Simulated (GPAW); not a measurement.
# Core-hole calculation of the Se K edge in NiSe (Sederholmite, P6_3/mmc), part 3 of 3

Aim: the near-edge shape at the Se K edge of NiSe (Sederholmite, P6_3/mmc), and what the core hole does to it.

GPAW 26.7.0; X-ray absorption from dipole matrix elements to empty bands, plane-wave PAW LDA.

So far. Step 3 (Spectrum without a core hole, Se atom 1): Main maxima below 30 eV (height): 0.8 eV (1.69), 10.8 eV (1.54), 17.2 eV (0.80) and 26.0 eV (0.84). A K edge sees empty p states; the first features are Se p mixed into the empty d states of the Ni neighbours, and the broad ones above probably into the cations' higher empty bands. Step 5 (Spectrum with XCH, Se atom 1): Main maxima below 30 eV (height): 0.6 eV (1.06) and 8.4 eV (1.51). 

## (7) Spectrum with XCH, Se atom 1

A test of how far the result depends on this setting.

Changed against the first core-hole run: cutoff (eV) to 600.

Input file xas.py:

```python
import numpy as np
from ase import Atoms
from ase.parallel import parprint, paropen
from gpaw import GPAW, PW, FermiDirac, Mixer, MixerDif, setup_paths
from gpaw.test import gen
setup_paths.insert(0, '.')
gen('Se', name='fch1s', xcname='LDA', corehole=(1, 0, 1), write_xml=True)
from gpaw.mpi import world
world.barrier()

atoms = Atoms('Se6Ni6',
    cell=[[-5.49195, 3.17077881, 0],
     [-5.49195, -3.17077881, 0],
     [3.6613, 0, 5.3562]],
    scaled_positions=[[0.25, 0.91666667, 0.75],
     [0.58333333, 0.25, 0.75],
     [0.91666667, 0.58333333, 0.75],
     [0.41666667, 0.75, 0.25],
     [0.75, 0.08333333, 0.25],
     [0.08333333, 0.41666667, 0.25],
     [0.16666667, 0.16666667, 0.5],
     [0.5, 0.5, 0.5],
     [0.83333333, 0.83333333, 0.5],
     [0, 0, 0],
     [0.33333333, 0.33333333, 0],
     [0.66666667, 0.66666667, 0]],
    magmoms=[0.0, 0.0, 0.0, 0.0, 0.0, 0.0, 2.0, 2.0, 2.0, 2.0, 2.0, 2.0],
    pbc=True)
atoms.calc = calc = GPAW(legacy_gpaw=True, mode=PW(600, force_complex_dtype=True), xc='LDA', setups={0: 'fch1s'},
    kpts={'size': (3, 3, 3), 'gamma': True}, occupations=FermiDirac(0.1),
    charge=-1, mixer=MixerDif(0.05, 8, 50), maxiter=150,
    convergence={'density': 0.0001, 'eigenstates': 1e-6}, txt='scf.txt')
energy = atoms.get_potential_energy() + calc.get_reference_energy()
ef = calc.get_fermi_level()
out = dict(energy=energy, fermi=ef, forces=atoms.get_forces().tolist(), magmoms=atoms.get_magnetic_moments().tolist())
parprint(f'all-electron energy {energy:.4f} eV, Fermi level {ef:.4f} eV')
ev = np.array([[calc.get_eigenvalues(k, s) for k in range(len(calc.get_ibz_k_points()))] for s in range(calc.get_number_of_spins())])
out['homo'], out['lumo'], out['counts'] = ev[ev < ef].max(), ev[ev > ef].min(), sorted(set((ev < ef).sum((0, 2)).tolist()))
out['filled'] = (ev[:, 0] < ef).sum(1).tolist()

from ase.units import Ha
from gpaw.xas import dipole_matrix_elements
nb = int(calc.get_number_of_electrons() / 2) + 144
top, nb = nb, nb + 8 + nb // 12
nscf = calc.fixed_density(kpts={'size': (4, 4, 4), 'gamma': True}, nbands=nb,
    convergence={'bands': top, 'eigenstates': 5e-3}, maxiter=60, txt='nscf.txt')
cell = atoms.cell.array
ops = [cell.T @ U.T @ np.linalg.inv(cell.T) for U in nscf.wfs.kd.symmetry.op_scc]
E = np.arange(-6, 34, 0.1)
fwhm = np.interp(E, [4, 25], [2.33, 3.5])
Y, X, zero, highest = 0, 0, 1e9, 1e9
for spin in range(nscf.get_number_of_spins()):
    wfs = nscf.wfs
    mine = wfs.bd.get_slice()  # this rank's bands
    A = dipole_matrix_elements(wfs.setups[0])
    eps = np.zeros((wfs.kd.nibzkpts, nb))
    d = np.zeros((3, A.shape[1], wfs.kd.nibzkpts, nb), complex)
    for kpt in wfs.kpt_u:
        if kpt.s == spin and 0 in kpt.P_ani:
            eps[kpt.k, mine] = kpt.eps_n * Ha
            d[:, :, kpt.k, mine] = (kpt.weight * wfs.nspins / 2) ** 0.5 * np.inner(A, kpt.P_ani[0])
    world.sum(eps)
    world.sum(d)
    T = np.einsum('amkn,bmkn->abkn', d, d.conj()).real
    T = sum(np.einsum('ai,ijkn,bj->abkn', R, T, R) for R in ops) / len(ops)
    empty = eps > ef
    zero, highest = min(zero, eps[empty].min()), min(highest, eps[:, top - 1].min())
    lines = [(eps, T, empty)] if spin == 0 else lines + [(eps, T, empty)]
for eps, T, empty in lines:
    f = np.einsum('aakn->akn', T).reshape(3, -1)
    x = eps.ravel() - zero
    w = np.interp(x, E, fwhm) / 2.35482
    g = np.exp(-0.5 * ((E[:, None] - x) / w) ** 2) / (w * (2 * np.pi) ** 0.5)
    Y = Y + (f * empty.ravel()) @ g.T
    X = X + (f * ~empty.ravel()) @ g.T
out.update(E=E.round(2).tolist(), xas=Y.tolist(), xes=X.tolist(), zero=zero, valid=highest - zero, nk=len(eps), nb=nb)
for i in range(0, len(E), 10):
    parprint(f'{E[i]:7.2f}', *(f'{v:10.3e}' for v in Y[:, i]))
import json
with paropen('out.json', 'w') as f:
    json.dump(out, f)
```

On the command line:

```
$ OMP_NUM_THREADS=1 mpirun -n 4 gpaw python xas.py
```

Numbers of over 12 decimals in the logs are rounded to 6 here.

What it wrote:

```text
Input parameters:
  charge: -1
  convergence: {density: 0.0001,
                eigenstates: 1e-06}
  kpts: {gamma: True,
         size: (3, 3, 3)}
  maxiter: 150
  mixer: {backend: pulay,
          beta: 0.05,
          method: difference,
          nmaxold: 8,
          weight: 50}
  mode: {ecut: 600.0,
         force_complex_dtype: True,
         name: pw}
  occupations: {fixmagmom: False,
[...]
4s:      -1.105925    -1.106630
4p:      -0.649487    -0.650084
*d:                   -0.134651
*f:                   -0.017877
-------------------------------
all-electron energy -631348.8835 eV, Fermi level 8.3298 eV
  -6.00  1.910e-16  1.911e-16  4.454e-16
  -5.00  6.091e-14  6.092e-14  1.408e-13
  -4.00  7.347e-12  7.348e-12  1.650e-11
  -3.00  3.421e-10  3.422e-10  7.234e-10
[...]
32.00  1.948e-07  1.948e-07  1.555e-07
  33.00  2.001e-07  2.001e-07  1.564e-07
[key lines of the parts left out:]
Converged after 15 iterations.
Dipole moment: (-0.629484, -0.457453, 0.090994) |e|*Ang
Free energy:   -123.567130
Fermi level: 8.32977
```

Elapsed: 5.2 min, on 4 MPI ranks of AMD EPYC 9R14 (Zen 4), shared host; peak memory 1.2 GiB; 21 min of CPU time.

| E (eV) | first run | this run |
| --- | --- | --- |
| -2.0 | 0.04 | 0.04 |
| -1.0 | 0.31 | 0.31 |
| 0.0 | 0.87 | 0.87 |
| 1.0 | 1.02 | 1.02 |
| 2.0 | 0.58 | 0.58 |
| 3.0 | 0.51 | 0.51 |
| 4.0 | 0.85 | 0.85 |
| 5.0 | 1.03 | 1.03 |
| 6.0 | 1.12 | 1.12 |
| 7.0 | 1.33 | 1.33 |
| 8.0 | 1.50 | 1.50 |
| 9.0 | 1.50 | 1.50 |
| 10.0 | 1.46 | 1.46 |
| 11.0 | 1.36 | 1.36 |
| 12.0 | 1.16 | 1.16 |
| 13.0 | 0.98 | 0.98 |
| 14.0 | 0.86 | 0.86 |
| 15.0 | 0.80 | 0.80 |
| 16.0 | 0.79 | 0.79 |
| 17.0 | 0.77 | 0.77 |
| 18.0 | 0.74 | 0.74 |
| 19.0 | 0.74 | 0.74 |
| 20.0 | 0.76 | 0.76 |
| 21.0 | 0.77 | 0.77 |
| 22.0 | 0.76 | 0.76 |
| 23.0 | 0.75 | 0.75 |
| 24.0 | 0.75 | 0.75 |
| 25.0 | 0.79 | 0.79 |
| 26.0 | 0.85 | 0.85 |
| 27.0 | 0.88 | 0.88 |
| 28.0 | 0.89 | 0.89 |
| 29.0 | 0.89 | 0.89 |
| 30.0 | 0.91 | 0.91 |
| 31.0 | 0.95 | 0.95 |
| 32.0 | 0.99 | 0.99 |

Against the first run the r.m.s. difference is 0 %. The highest intensity below 24 eV stays at 8.4 eV.

The photon energy of the zero moves by -0.00 eV.

## (8) With and without the hole

Both curves are counted from their own zero, so only the shift of weight within the empty states shows.

| E (eV) | no hole | XCH |
| --- | --- | --- |
| -2.0 | 0.08 | 0.04 |
| -1.0 | 0.51 | 0.31 |
| 0.0 | 1.38 | 0.87 |
| 1.0 | 1.65 | 1.02 |
| 2.0 | 0.94 | 0.58 |
| 3.0 | 0.43 | 0.51 |
| 4.0 | 0.59 | 0.85 |
| 5.0 | 0.86 | 1.03 |
| 6.0 | 0.97 | 1.12 |
| 7.0 | 1.09 | 1.33 |
| 8.0 | 1.15 | 1.50 |
| 9.0 | 1.21 | 1.50 |
| 10.0 | 1.44 | 1.46 |
| 11.0 | 1.53 | 1.36 |
| 12.0 | 1.28 | 1.16 |
| 13.0 | 0.99 | 0.98 |
| 14.0 | 0.84 | 0.86 |
| 15.0 | 0.77 | 0.80 |
| 16.0 | 0.78 | 0.79 |
| 17.0 | 0.80 | 0.77 |
| 18.0 | 0.80 | 0.74 |
| 19.0 | 0.78 | 0.74 |
| 20.0 | 0.73 | 0.76 |
| 21.0 | 0.63 | 0.77 |
| 22.0 | 0.55 | 0.76 |
| 23.0 | 0.58 | 0.75 |
| 24.0 | 0.70 | 0.75 |
| 25.0 | 0.80 | 0.79 |
| 26.0 | 0.84 | 0.85 |
| 27.0 | 0.80 | 0.88 |
| 28.0 | 0.73 | 0.89 |
| 29.0 | 0.65 | 0.89 |
| 30.0 | 0.64 | 0.91 |
| 31.0 | 0.73 | 0.95 |
| 32.0 | 0.87 | 0.99 |

With each curve scaled to its own mean, the area from −2 to 6 eV with the hole is 5.7 against 6.9, and the centre of weight from −1 to 20 eV moves by +0.4 eV (first and strongest maxima below 20 eV: 0.8 eV (1.69), 10.8 eV (1.54) and 17.2 eV (0.80) without the hole, 0.6 eV (1.06) and 8.4 eV (1.51) with it): the near-edge weight falls against the higher-lying part.

## (9) Summary of results

```
absorber and edge             : Se K, atom 1 of the ground-state input (counted from 1)
surroundings                  : 6 Ni at 2.50 Å (distorted trigonal prismatic, site symmetry -6m2)
highest intensity below 24 eV : 8.4 eV above the zero, height 1.51
```

In words: The Se K edge of atom 1, with 6 Ni at 2.50 Å (distorted trigonal prismatic, site symmetry -6m2), has its highest intensity of the first 24 eV at 8.4 eV above the zero, 1.5 times the mean level of the first 20 eV (Gaussian full width 2.33 eV up to 4 eV, rising linearly to 3.5 eV at 25 eV). With each curve scaled to its own mean, the area from −2 to 6 eV with the hole is 5.7 against 6.9, and the centre of weight from −1 to 20 eV moves by +0.4 eV (first and strongest maxima below 20 eV: 0.8 eV (1.69), 10.8 eV (1.54) and 17.2 eV (0.80) without the hole, 0.6 eV (1.06) and 8.4 eV (1.51) with it): the near-edge weight falls against the higher-lying part. Changing the cutoff (eV) to 600 alters the shape by 0 % r.m.s., so this setting is converged. At the Se K edge of atom 1 polarisation matters most near 5.2 eV, where the curves differ by 0.6 on this scale. 1 further run of this session is left out of this account as redundant. The hole lies in one spin channel, while the script sums the empty states of both and takes the lower zero; where the two channels are split, this blurs and shifts the curve. The script folds with a Gaussian, whereas the core hole's own line is a Lorentzian, so the onset is too steep and the first peak too high. The unit cell's mesh shows no gap over 0.35 eV. That is right for a metallic compound; for a small-gap or correlated insulator it would be the fault of the functional or of the assumed magnetic order, and the hole would be screened too well. The starting moments shrank to 0.00 μB or less, so this is hardly a magnetic state. The holes are only 6.3 Å apart, so the shape is probably not converged with cell size; no larger cell was run here. The structure is a published determination, not relaxed.

[Banner, clock and machine lines of the logs are left out without a mark of their own.]

[Logs are printed without paths, hosts, clocks, repeated set-up lines and the standing remarks that a program may print on its own settings, such as how far it seeks lower states.]

[Hosts, paths, dates, database ids (printed as entryN), source tags and the programs' standing remarks are cut or masked in the printed files.]

[Lists of maxima count a maximum above −3 eV only where it reaches 4 % of the highest in the window and stands out from its surroundings by 2 % of it (1.5 % where it reaches 55 %); shoulders and weaker maxima are passed over, and of the rest the first, up to two pre-edge ones and the few strongest are named.]
